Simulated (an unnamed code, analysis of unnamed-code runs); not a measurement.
## Moving an added hole between F sites in K2TiF6 (P-3m1)

Question: does an added hole stay on the F atom where it is started in K2TiF6 (P-3m1), and if so, how high is the barrier for a hop to another F site nearby? Model: a cell of 54 host atoms.

Program: the unnamed code. Level of theory: plane-wave PAW DFT, PBEsol+U; relaxation of all atoms of a supercell at fixed charge in a uniform background; PAW set soft_1. Results are calculated unless marked as measured.

## 1. Starting point

The cell holds 54 atoms: 12 K, 6 Ti and 36 F. Cell: a = 9.893 Å, b = 9.893 Å, c = 9.275 Å, α = 90.0°, β = 90.0°, γ = 120.0°. It derives from K2TiF6 (space group P-3m1). Nearest the centre at fractional (0.588, 0.412, 0.250): F23 at 1.49 Å, F15 at 1.49 Å, F21 at 2.42 Å, F17 at 2.42 Å, K6 at 2.42 Å, K2 at 2.42 Å, Ti9 at 2.68 Å, Ti36 at 2.68 Å.

Hubbard terms: F p 7.0 eV. They were chosen, not fitted, to curb self-interaction in the shells named, the trial site's among them. The two sites are F15 and F23. The cell's shortest repeat is 9.3 Å.

## 2. The cell without the carrier

The neutral cell is relaxed first, from small random displacements, so that bond lengths and moments with the carrier can be set beside those of a relaxed cell without it.

File neutral.relax/input.yaml:

```yaml
crystal:
  lattice:
    - [8.56746881, 4.94643042, 0.0]
    - [-8.56746881, 4.94643042, 0.0]
    - [0.0, 0.0, 9.27479502]
  atoms:
    - { symbol: K, position: [0.0, 0.666667, 0.349795] }
    - { symbol: K, position: [0.333333, 0.333333, 0.349795] }
    - { symbol: K, position: [0.666667, 0.0, 0.349795] }
    - { symbol: K, position: [0.0, 0.333333, 0.150205] }
    - { symbol: K, position: [0.333333, 0.0, 0.150205] }
    - { symbol: K, position: [0.666667, 0.666667, 0.150205] }
    - { symbol: Ti, position: [0.0, 0.0, 0.0] }
    - { symbol: Ti, position: [0.333333, 0.666667, 0.0] }
    - { symbol: Ti, position: [0.666667, 0.333333, 0.0] }
    - { symbol: F, position: [0.157141, 0.0, 0.387373] }
    - { symbol: F, position: [0.490474, 0.666667, 0.387373] }
    - { symbol: F, position: [0.823808, 0.333333, 0.387373] }
    - { symbol: F, position: [0.0, 0.157141, 0.387373] }
    - { symbol: F, position: [0.333333, 0.823808, 0.387373] }
    - { symbol: F, position: [0.666667, 0.490474, 0.387373] }
    - { symbol: F, position: [0.176192, 0.509526, 0.387373] }
    - { symbol: F, position: [0.509526, 0.176192, 0.387373] }
    - { symbol: F, position: [0.842859, 0.842859, 0.387373] }
    - { symbol: F, position: [0.157141, 0.157141, 0.112627] }
    - { symbol: F, position: [0.490474, 0.823808, 0.112627] }
    - { symbol: F, position: [0.823808, 0.490474, 0.112627] }
    - { symbol: F, position: [0.176192, 0.666667, 0.112627] }
    - { symbol: F, position: [0.509526, 0.333333, 0.112627] }
    - { symbol: F, position: [0.842859, 0.0, 0.112627] }
    - { symbol: F, position: [0.0, 0.842859, 0.112627] }
    - { symbol: F, position: [0.333333, 0.509526, 0.112627] }
    - { symbol: F, position: [0.666667, 0.176192, 0.112627] }
    - { symbol: K, position: [0.0, 0.666667, 0.849795] }
    - { symbol: K, position: [0.333333, 0.333333, 0.849795] }
    - { symbol: K, position: [0.666667, 0.0, 0.849795] }
    - { symbol: K, position: [0.0, 0.333333, 0.650205] }
    - { symbol: K, position: [0.333333, 0.0, 0.650205] }
    - { symbol: K, position: [0.666667, 0.666667, 0.650205] }
    - { symbol: Ti, position: [0.0, 0.0, 0.5] }
    - { symbol: Ti, position: [0.333333, 0.666667, 0.5] }
    - { symbol: Ti, position: [0.666667, 0.333333, 0.5] }
    - { symbol: F, position: [0.157141, 0.0, 0.887373] }
    - { symbol: F, position: [0.490474, 0.666667, 0.887373] }
    - { symbol: F, position: [0.823808, 0.333333, 0.887373] }
    - { symbol: F, position: [0.0, 0.157141, 0.887373] }
    - { symbol: F, position: [0.333333, 0.823808, 0.887373] }
    - { symbol: F, position: [0.666667, 0.490474, 0.887373] }
    - { symbol: F, position: [0.176192, 0.509526, 0.887373] }
    - { symbol: F, position: [0.509526, 0.176192, 0.887373] }
    - { symbol: F, position: [0.842859, 0.842859, 0.887373] }
    - { symbol: F, position: [0.157141, 0.157141, 0.612627] }
    - { symbol: F, position: [0.490474, 0.823808, 0.612627] }
    - { symbol: F, position: [0.823808, 0.490474, 0.612627] }
    - { symbol: F, position: [0.176192, 0.666667, 0.612627] }
    - { symbol: F, position: [0.509526, 0.333333, 0.612627] }
    - { symbol: F, position: [0.842859, 0.0, 0.612627] }
    - { symbol: F, position: [0.0, 0.842859, 0.612627] }
    - { symbol: F, position: [0.333333, 0.509526, 0.612627] }
    - { symbol: F, position: [0.666667, 0.176192, 0.612627] }
basis:
  ecutwfc: 420
  xc_grid: 2
hamiltonian:
  xc: pbesol
  hubbard:
    sites: [{ species: F, l: p, u_eff: 7.0 }]
    projectors: ortho-atomic
  pseudopotentials: { kind: paw, paw: { folder: soft_1 }, xc_functional: pbe }
kpoints:
  mp_grid: { grid: [1, 1, 1] }
scf:
  occupations: { method: fermi_dirac, width: 0.01 }
  max_iter: 120
  lower_state_search: "off"
output:
  forces: true
relax:
  f_tol: 0.02
  max_steps: 70
  random_displacement: { amplitude: 0.04, seed: 6938 }
checkpoint:
  write: "../neutral.relax.run"
  compress: false
  write_wavefunctions: true
  write_every: 100000
```

Started as:

```sh
> dft run input.yaml --threads 4 --pin off --max-ram 9420MiB --backend cpu --events-out ev --progress --plain --runs-dir out
```

Numbers of over 12 decimals in the logs are rounded to 6 here.

The program printed:

```text
[... repeated set-up lines and file paths are left out, and long positions are rounded to six places ...]
Engine: dft, aarch64-unknown-linux-gnu
Pseudopotentials: kind: paw
Pseudopotential: K, paw, valence charge 9, recommended cutoff 420 eV (normal), soft_1/K.paw
Pseudopotential: Ti, paw, valence charge 12, recommended cutoff 420 eV (normal), soft_1/Ti.paw
Pseudopotential: F, paw, valence charge 7, recommended cutoff 420 eV (normal), soft_1/F.paw
Functional definition: PBEsol
  exchange = pbesol_x
  correlation = pbesol_c
Crystal: 54 atoms, lattice volume = 786.102 Å³
Basis set: ecut = 420 eV, 15427 PW (Γ), exchange–correlation on 144×144×128 points (8 copies of the dense FFT grid, shifted against one another)
Bands: 270, of which v1, the nominal top of the filled ones, is band 216 counted from 1 (215 counted from 0)
Symmetry: 1 space group operations
k-points: 1
Non-local potential: K, projectors of the file, l = 0: 3, l = 1: 2, l = 2: 2
Non-local potential: Ti, projectors of the file, l = 0: 3, l = 1: 2, l = 2: 3, l = 3: 1
Non-local potential: F, projectors of the file, l = 0: 2, l = 1: 2, l = 2: 1
PAW form: soft (Blöchl's): semilocal exchange-correlation on the pseudo side does not see the compensation charge
PAW frozen core: K, regenerated for the run's functional, and the local potential with it (the file was generated under x = pbe(κ = 0.804, μ = 0.219515), c = pbe(β = 0.066725))
PAW frozen core: Ti, regenerated for the run's functional, and the local potential with it (the file was generated under x = pbe(κ = 0.804, μ = 0.219515), c = pbe(β = 0.066725))
[...]
atom  12  F      0.00245330    -0.00119561     0.00340022
  [... 2 atoms left out ...]
  atom  15  F     -0.00249338     0.00111853     0.00210537
  [... 1 atom left out ...]
  atom  17  F     -0.00052633    -0.00114083     0.00049400
  [... 3 atoms left out ...]
  atom  21  F     -0.00225522     0.00074408    -0.00159559
  [... 1 atom left out ...]
  atom  23  F     -0.00050258    -0.00239298    -0.00156427
  [... 3 atoms left out ...]
  atom  27  F      0.00397181    -0.00128806    -0.00109741
  [... 8 atoms left out ...]
  atom  36  Ti    -0.00072802     0.00100261     0.00202098
  [... 18 atoms left out ...]
  max |Σ_I F_I| component: 1.14e-5 eV/Å
--- Band table (eV) ---
  k-point 0: bands = ["-55.6180", "-55.6146", "-55.6135", "-55.6112", [... 262 left out ...] "13.0560", "13.0589", "13.1482", "13.1487"]
Occupation matrices written to <dir>
--- Relaxed structure (4 steps of the walk, 4 accepted, 0 SCFs on fresh bases) ---
  F+E_penalty+E_count = -61885.27429051 eV   max|allowed force component| = 9.747e-3 eV/Å
  atoms:
    - { symbol: K, position: [8.966268698501478e-5, 0.667871, 0.341408] }
    - { symbol: K, position: [0.334178, 0.333734, 0.341307] }
[...]
- { symbol: K, position: [0.667082, 0.668288, 0.157719] }
[...]
- { symbol: Ti, position: [0.666873, 0.334265, -0.000391] }
[...]
- { symbol: F, position: [0.823885, 0.333949, 0.386918] }
[...]
- { symbol: F, position: [0.666995, 0.490790, 0.386727] }
    [... 1 atom left out ...]
    - { symbol: F, position: [0.509905, 0.176781, 0.387103] }
    [... 3 atoms left out ...]
    - { symbol: F, position: [0.823817, 0.490889, 0.112056] }
    [... 1 atom left out ...]
    - { symbol: F, position: [0.509825, 0.334199, 0.111794] }
    [... 3 atoms left out ...]
    - { symbol: F, position: [0.666372, 0.176918, 0.111763] }
    [... 8 atoms left out ...]
    - { symbol: Ti, position: [0.667024, 0.333989, 0.499246] }
    [... 18 atoms left out ...]
[key lines of the parts left out:]
SCF converged after 4 iterations
Free energy (F): -61885.274291 eV
Fermi energy:    1.668554 eV
```

Run time: 28 s. Hardware: 4 threads of Arm Neoverse V1, shared host; peak memory 1.1 GiB; 1.7 min of CPU time.

The largest displacement from an ideal site is 0.081 Å.

## 3. The hole on the first site

The nearest neighbour or neighbours of the site start displaced and the site's starting moment is changed by the carrier's spin, since a carrier doesn't trap itself in the undistorted lattice.

File A.relax/input.yaml:

```yaml
crystal:
  lattice:
    - [8.56746881, 4.94643042, 0.0]
    - [-8.56746881, 4.94643042, 0.0]
    - [0.0, 0.0, 9.27479502]
  atoms:
    - { symbol: K, position: [9.0e-05, 0.667871, 0.341408] }
    - { symbol: K, position: [0.334178, 0.333734, 0.341307] }
    - { symbol: K, position: [0.666351, -4.3e-05, 0.341599] }
    - { symbol: K, position: [-0.000353, 0.333189, 0.158242] }
    - { symbol: K, position: [0.33369, 0.000263, 0.158012] }
    - { symbol: K, position: [0.667082, 0.668288, 0.157719] }
    - { symbol: Ti, position: [0.000578, 0.001194, 0.000381] }
    - { symbol: Ti, position: [0.332573, 0.666905, -0.000613] }
    - { symbol: Ti, position: [0.666873, 0.334265, -0.000391] }
    - { symbol: F, position: [0.157133, 0.000105, 0.388434] }
    - { symbol: F, position: [0.489863, 0.666415, 0.386577] }
    - { symbol: F, position: [0.823885, 0.333949, 0.386918] }
    - { symbol: F, position: [0.000134, 0.15737, 0.388348] }
    - { symbol: F, position: [0.333004, 0.82347, 0.386848] }
    - { symbol: F, position: [0.666995, 0.49079, 0.386727], spin: 1.0 }
    - { symbol: F, position: [0.176259, 0.509352, 0.386609] }
    - { symbol: F, position: [0.509905, 0.176781, 0.387103] }
    - { symbol: F, position: [0.84312, 0.843764, 0.388337] }
    - { symbol: F, position: [0.157125, 0.157092, 0.113735] }
    - { symbol: F, position: [0.489649, 0.824078, 0.111633] }
    - { symbol: F, position: [0.823817, 0.490889, 0.112056] }
    - { symbol: F, position: [0.175712, 0.666371, 0.112133] }
    - { symbol: F, position: [0.509825, 0.334199, 0.111794] }
    - { symbol: F, position: [0.84339, 0.000829, 0.112863] }
    - { symbol: F, position: [0.000435, 0.843649, 0.112007] }
    - { symbol: F, position: [0.332827, 0.509848, 0.111196] }
    - { symbol: F, position: [0.666372, 0.176918, 0.111763] }
    - { symbol: K, position: [5.7e-05, 0.667796, 0.841237] }
    - { symbol: K, position: [0.334227, 0.334409, 0.840842] }
    - { symbol: K, position: [0.666148, 0.000118, 0.841798] }
    - { symbol: K, position: [-0.00027, 0.333636, 0.658551] }
    - { symbol: K, position: [0.334059, 0.000613, 0.657597] }
    - { symbol: K, position: [0.666886, 0.667883, 0.657905] }
    - { symbol: Ti, position: [0.000376, 0.000652, 0.500633] }
    - { symbol: Ti, position: [0.332855, 0.666305, 0.499018] }
    - { symbol: Ti, position: [0.667017, 0.312971, 0.514233] }
    - { symbol: F, position: [0.157487, 0.001749, 0.887688] }
    - { symbol: F, position: [0.48993, 0.667741, 0.886927] }
    - { symbol: F, position: [0.823669, 0.334076, 0.887211] }
    - { symbol: F, position: [0.001045, 0.158808, 0.888821] }
    - { symbol: F, position: [0.332038, 0.823958, 0.887407] }
    - { symbol: F, position: [0.667123, 0.491576, 0.887477] }
    - { symbol: F, position: [0.176022, 0.510476, 0.886519] }
    - { symbol: F, position: [0.510082, 0.177597, 0.886841] }
    - { symbol: F, position: [0.843299, 0.844574, 0.888006] }
    - { symbol: F, position: [0.15748, 0.157534, 0.612794] }
    - { symbol: F, position: [0.489951, 0.823446, 0.611319] }
    - { symbol: F, position: [0.823686, 0.490883, 0.611748] }
    - { symbol: F, position: [0.175828, 0.666272, 0.611176] }
    - { symbol: F, position: [0.510046, 0.334083, 0.611467] }
    - { symbol: F, position: [0.843647, 0.000709, 0.613387] }
    - { symbol: F, position: [2.5e-05, 0.843475, 0.612972] }
    - { symbol: F, position: [0.333157, 0.509676, 0.611549] }
    - { symbol: F, position: [0.66693, 0.176901, 0.611561] }
total_charge: 1
basis:
  ecutwfc: 420
  xc_grid: 2
hamiltonian:
  xc: pbesol
  hubbard:
    sites: [{ species: F, l: p, u_eff: 7.0 }]
    projectors: ortho-atomic
  pseudopotentials: { kind: paw, paw: { folder: soft_1 }, xc_functional: pbe }
kpoints:
  mp_grid: { grid: [1, 1, 1] }
magnetization:
  spin_polarized: true
  initial_magnetization: 1
  spin_locking: { lock_magnetization: hard }
scf:
  occupations: { method: fermi_dirac, width: 0.01 }
  max_iter: 120
  lower_state_search: "off"
output:
  forces: true
relax:
  f_tol: 0.015
  max_steps: 70
  escape_saddle: false
checkpoint:
  write: "../A.relax.run"
  compress: false
  write_wavefunctions: true
  write_every: 100000
```

The program printed:

```text
[...]
Crystal: 54 atoms, lattice volume = 786.102 Å³
Basis set: ecut = 420 eV, 15427 PW (Γ), exchange–correlation on 144×144×128 points (8 copies of the dense FFT grid, shifted against one another)
Bands: 270, of which v1, the nominal top of the filled ones, is band 216 counted from 1 (215 counted from 0)
Symmetry: 1 space group operations
[...]
k-points: 1
[...]
Starting moments: Σ|m| = 1 μB on 1 of 54 sites
[...]
SCF iter   1: F=—  HF=-61901.407104 eV  |F-HF|=—  |Δ(HF+E_count)|=         —  Δρ=5.22e-2 (↑4.83e-2 ↓5.22e-2)  dr2=7.56e1  dr2_m=5.71e-1  M=1.000 μB ∫|m|=1.219 μB  β_m=0.30  ethr=3.10e-3  ⟨swp⟩=5.0  Hψ=1832  notcnv=0  defer=46
[...]
spin=Collinear: Resta preconditioning applied to the charge; magnetization (m = ρ↑ − ρ↓) channel mixes plain (no charge-response kernel on spin).
SCF iter   2: F=—  HF=-61889.137749 eV  |F-HF|=—  |Δ(HF+E_count)|=    1.23e1  Δρ=2.66e-2 (↑2.20e-2 ↓2.66e-2)  dr2=2.61e1  dr2_m=4.07e-1  M=1.000 μB ∫|m|=1.130 μB  β_m=0.46  ethr=3.10e-3  ⟨swp⟩=2.5  Hψ=1033  notcnv=0  defer=72
[...]
SCF iter  15: F=-61884.326267 eV  HF=-61884.326267 eV  |F-HF|=6.16e-9  |Δ(HF+E_count)|=   7.01e-5  Δρ=9.34e-6 (↑5.39e-6 ↓9.34e-6)  dr2=1.62e-6  dr2_m=1.36e-7  M=1.000 μB ∫|m|=1.091 μB  ethr=1.05e-9  ⟨swp⟩=4.0  Hψ=1591  notcnv=0
SCF 1 converged in 15 iterations: F = -61884.326267 eV  dr2 = 1.62e-6
[...]
relax step   1: F+E_penalty+E_count = -61884.32626704 eV  Δ(F+E_penalty+E_count) = +0.000e0 eV  max|allowed force component| = 4.156e0 eV/Å  Δτ_max = 0.0000 Å  (15 SCF iters, dr2 threshold 5.63e-6 eV, accepted)
[...]
relax step   2: F+E_penalty+E_count = -61885.24712835 eV  Δ(F+E_penalty+E_count) = -9.209e-1 eV  max|allowed force component| = 1.939e0 eV/Å  Δτ_max = 0.1950 Å  (11 SCF iters, dr2 threshold 1.00e-4 eV, accepted)
relax step   3: F+E_penalty+E_count = -61885.53185246 eV  Δ(F+E_penalty+E_count) = -2.847e-1 eV  max|allowed force component| = 4.127e-1 eV/Å  Δτ_max = 0.1697 Å  (12 SCF iters, dr2 threshold 1.00e-4 eV, accepted)
relax step   4: F+E_penalty+E_count = -61885.59353125 eV  Δ(F+E_penalty+E_count) = -6.168e-2 eV  max|allowed force component| = 3.727e-1 eV/Å  Δτ_max = 0.1074 Å  (12 SCF iters, dr2 threshold 1.06e-5 eV, accepted)
relax step   5: F+E_penalty+E_count = -61885.60887136 eV  Δ(F+E_penalty+E_count) = -1.534e-2 eV  max|allowed force component| = 1.650e-1 eV/Å  Δτ_max = 0.0411 Å  (7 SCF iters, dr2 threshold 8.68e-6 eV, accepted)
relax step   6: F+E_penalty+E_count = -61885.61379773 eV  Δ(F+E_penalty+E_count) = -4.926e-3 eV  max|allowed force component| = 5.310e-2 eV/Å  Δτ_max = 0.0292 Å  (7 SCF iters, dr2 threshold 5.34e-6 eV, accepted)
relax step   7: F+E_penalty+E_count = -61885.61454203 eV  Δ(F+E_penalty+E_count) = -7.443e-4 eV  max|allowed force component| = 2.918e-2 eV/Å  Δτ_max = 0.0078 Å  (7 SCF iters, dr2 threshold 2.92e-7 eV, accepted)
relax step   8: F+E_penalty+E_count = -61885.61463262 eV  Δ(F+E_penalty+E_count) = -9.059e-5 eV  max|allowed force component| = 2.332e-2 eV/Å  Δτ_max = 0.0167 Å  (11 SCF iters, accepted)
SCF iter   1: F=—  HF=-61885.614117 eV  |F-HF|=—  |Δ(HF+E_count)|=         —  Δρ=6.79e-4 (↑2.07e-4 ↓6.79e-4)  dr2=1.50e-3  dr2_m=7.35e-4  M=1.000 μB ∫|m|=1.068 μB  β_m=0.30  ethr=1.96e-6  ⟨swp⟩=5.0  Hψ=1311  notcnv=0  defer=99
[...]
SCF iter  10: F=-61885.614861 eV  HF=-61885.614861 eV  |F-HF|=8.77e-9  |Δ(HF+E_count)|=   9.36e-8  Δρ=1.54e-6 (↑3.47e-7 ↓1.54e-6)  dr2=6.97e-9  dr2_m=4.40e-9  M=1.000 μB ∫|m|=1.068 μB  ethr=2.30e-12  ⟨swp⟩=1.0  Hψ=1493  notcnv=0
SCF 9 converged in 10 iterations: F = -61885.614861 eV  dr2 = 6.97e-9
relax step   9: F+E_penalty+E_count = -61885.61486111 eV  Δ(F+E_penalty+E_count) = -2.285e-4 eV  max|allowed force component| = 7.786e-3 eV/Å  Δτ_max = 0.0049 Å  (10 SCF iters, accepted)
NSCF: frozen V_eff on 1 k-points
[...]
SCF converged after 10 iterations
Stability checked in part: among states of this total moment the steps that led to this state did not find it unstable. No probe was made; neither looks for a lower state of another moment (fixed_total_moment; see scf.lower_state_search)
Magnetization: 1.0000 μB (216.0000 up, 215.0000 down)
Absolute magnetization: 1.0699 μB (∫|ρ↑−ρ↓|, with the PAW one-centre terms)
[...]
Per-site moments (μB) at R_I (Å): [(-0.000151988, 1.094078), (-0.000148798, 1.093961), (3.289571383847478e-6, 1.096583), [... 51 left out ...]
Free energy (F): -61885.614861 eV
[...]
Internal energy: -61885.614861 eV  (E = F + TS)
E sigma→0 (E₀):  -61885.614861 eV
Fermi energy:    0.751850 (↑ 1.562225, ↓ 0.748530) eV
[...]
--- Forces (eV/Å), atoms counted from 1 ---
  atom   1  K     -0.00005869    -0.00155878    -0.00050545
  atom   2  K      0.00133955     0.00010745    -0.00073429
  [... 3 atoms left out ...]
  atom   6  K      0.00051791     0.00023890    -0.00176723
  [... 2 atoms left out ...]
  atom   9  Ti    -0.00066264     0.00034558     0.00202575
  [... 2 atoms left out ...]
  atom  12  F      0.00030817     0.00108756    -0.00102352
  [... 2 atoms left out ...]
  atom  15  F     -0.00169674     0.00101365     0.00099878
  [... 1 atom left out ...]
  atom  17  F     -0.00058549    -0.00095238    -0.00096461
  [... 3 atoms left out ...]
  atom  21  F      0.00102703    -0.00112723    -0.00111524
  [... 1 atom left out ...]
  atom  23  F      0.00153265    -0.00040760    -0.00127481
  [... 3 atoms left out ...]
  atom  27  F      0.00024815    -0.00008987     0.00083630
  [... 8 atoms left out ...]
  atom  36  Ti     0.00051800    -0.00017282    -0.00101695
  [... 18 atoms left out ...]
  max |Σ_I F_I| component: 4.47e-6 eV/Å
--- Band table (eV) ---
[...]
Occupation matrices written to <dir>
--- Relaxed structure (9 steps of the walk, 9 accepted, 0 SCFs on fresh bases) ---
  F+E_penalty+E_count = -61885.61486111 eV   max|allowed force component| = 7.786e-3 eV/Å
  atoms:
    - { symbol: K, position: [0.016627, 0.676903, 0.340889] }
    - { symbol: K, position: [0.316955, 0.327027, 0.340853] }
    [... 3 atoms left out ...]
    - { symbol: K, position: [0.666658, 0.680806, 0.121278] }
    [... 2 atoms left out ...]
    - { symbol: Ti, position: [0.666627, 0.335461, 0.001031] }
    [... 2 atoms left out ...]
    - { symbol: F, position: [0.816391, 0.328639, 0.395201] }
    [... 2 atoms left out ...]
    - { symbol: F, position: [0.667027, 0.503586, 0.344280] }
    [... 1 atom left out ...]
    - { symbol: F, position: [0.516972, 0.178895, 0.395432] }
    [... 3 atoms left out ...]
    - { symbol: F, position: [0.819016, 0.487296, 0.121414] }
    [... 1 atom left out ...]
    - { symbol: F, position: [0.513856, 0.334614, 0.121036] }
    [... 3 atoms left out ...]
    - { symbol: F, position: [0.666514, 0.173626, 0.104481] }
    [... 8 atoms left out ...]
    - { symbol: Ti, position: [0.666806, 0.312547, 0.521534] }
    [... 18 atoms left out ...]
```

Run time: 2.4 min. Hardware: 4 threads; peak memory 1.6 GiB; 9.4 min of CPU time.

Relaxation path:

| step | energy less that of the first step (eV) | largest force component (eV/Å) |
| --- | --- | --- |
| 1 | 0.0000 | 4.1558 |
| 2 | -0.9209 | 1.9390 |
| 3 | -1.2056 | 0.4127 |
| 4 | -1.2673 | 0.3727 |
| 5 | -1.2826 | 0.1650 |
| 6 | -1.2875 | 0.0531 |
| 7 | -1.2883 | 0.0292 |
| 8 | -1.2884 | 0.0233 |
| 9 | -1.2886 | 0.0078 |

The atoms that moved most (Å):

| atom | dx | dy | dz | length |
| --- | --- | --- | --- | --- |
| F15 | -0.109 | 0.063 | -0.394 | 0.413 |
| K6 | -0.111 | 0.060 | -0.338 | 0.361 |
| F50 | -0.114 | 0.156 | -0.191 | 0.272 |
| F48 | -0.188 | 0.020 | -0.191 | 0.269 |
| F54 | 0.052 | -0.031 | 0.251 | 0.258 |
| K32 | 0.010 | -0.190 | 0.068 | 0.202 |
| K31 | 0.169 | 0.083 | 0.060 | 0.197 |
| K3 | 0.133 | -0.074 | -0.079 | 0.171 |

The moves above count from the input, in which the site's nearest neighbours were already displaced; the distances below compare with the cell without the carrier.

Distances from F15 without and with the hole:

| atom | without (Å) | with (Å) |
| --- | --- | --- |
| Ti36 | 1.87 | 2.50 |
| F50 | 2.60 | 2.71 |
| F48 | 2.60 | 2.72 |
| F21 | 2.98 | 2.61 |
| F23 | 2.99 | 2.62 |

The largest changes of the moments are 0.94 μB on F15, 0.01 μB on F21 and 0.01 μB on F23. The largest part sits on the chosen site.

[end of part 1 of 2]

[Logs are printed without paths, hosts, clocks, repeated set-up lines and the standing remarks that a program may print on its own settings, such as how far it seeks lower states.]

[Hosts, paths, dates, database ids (printed as entryN), source tags and the programs' standing remarks are cut or masked in the printed files.]
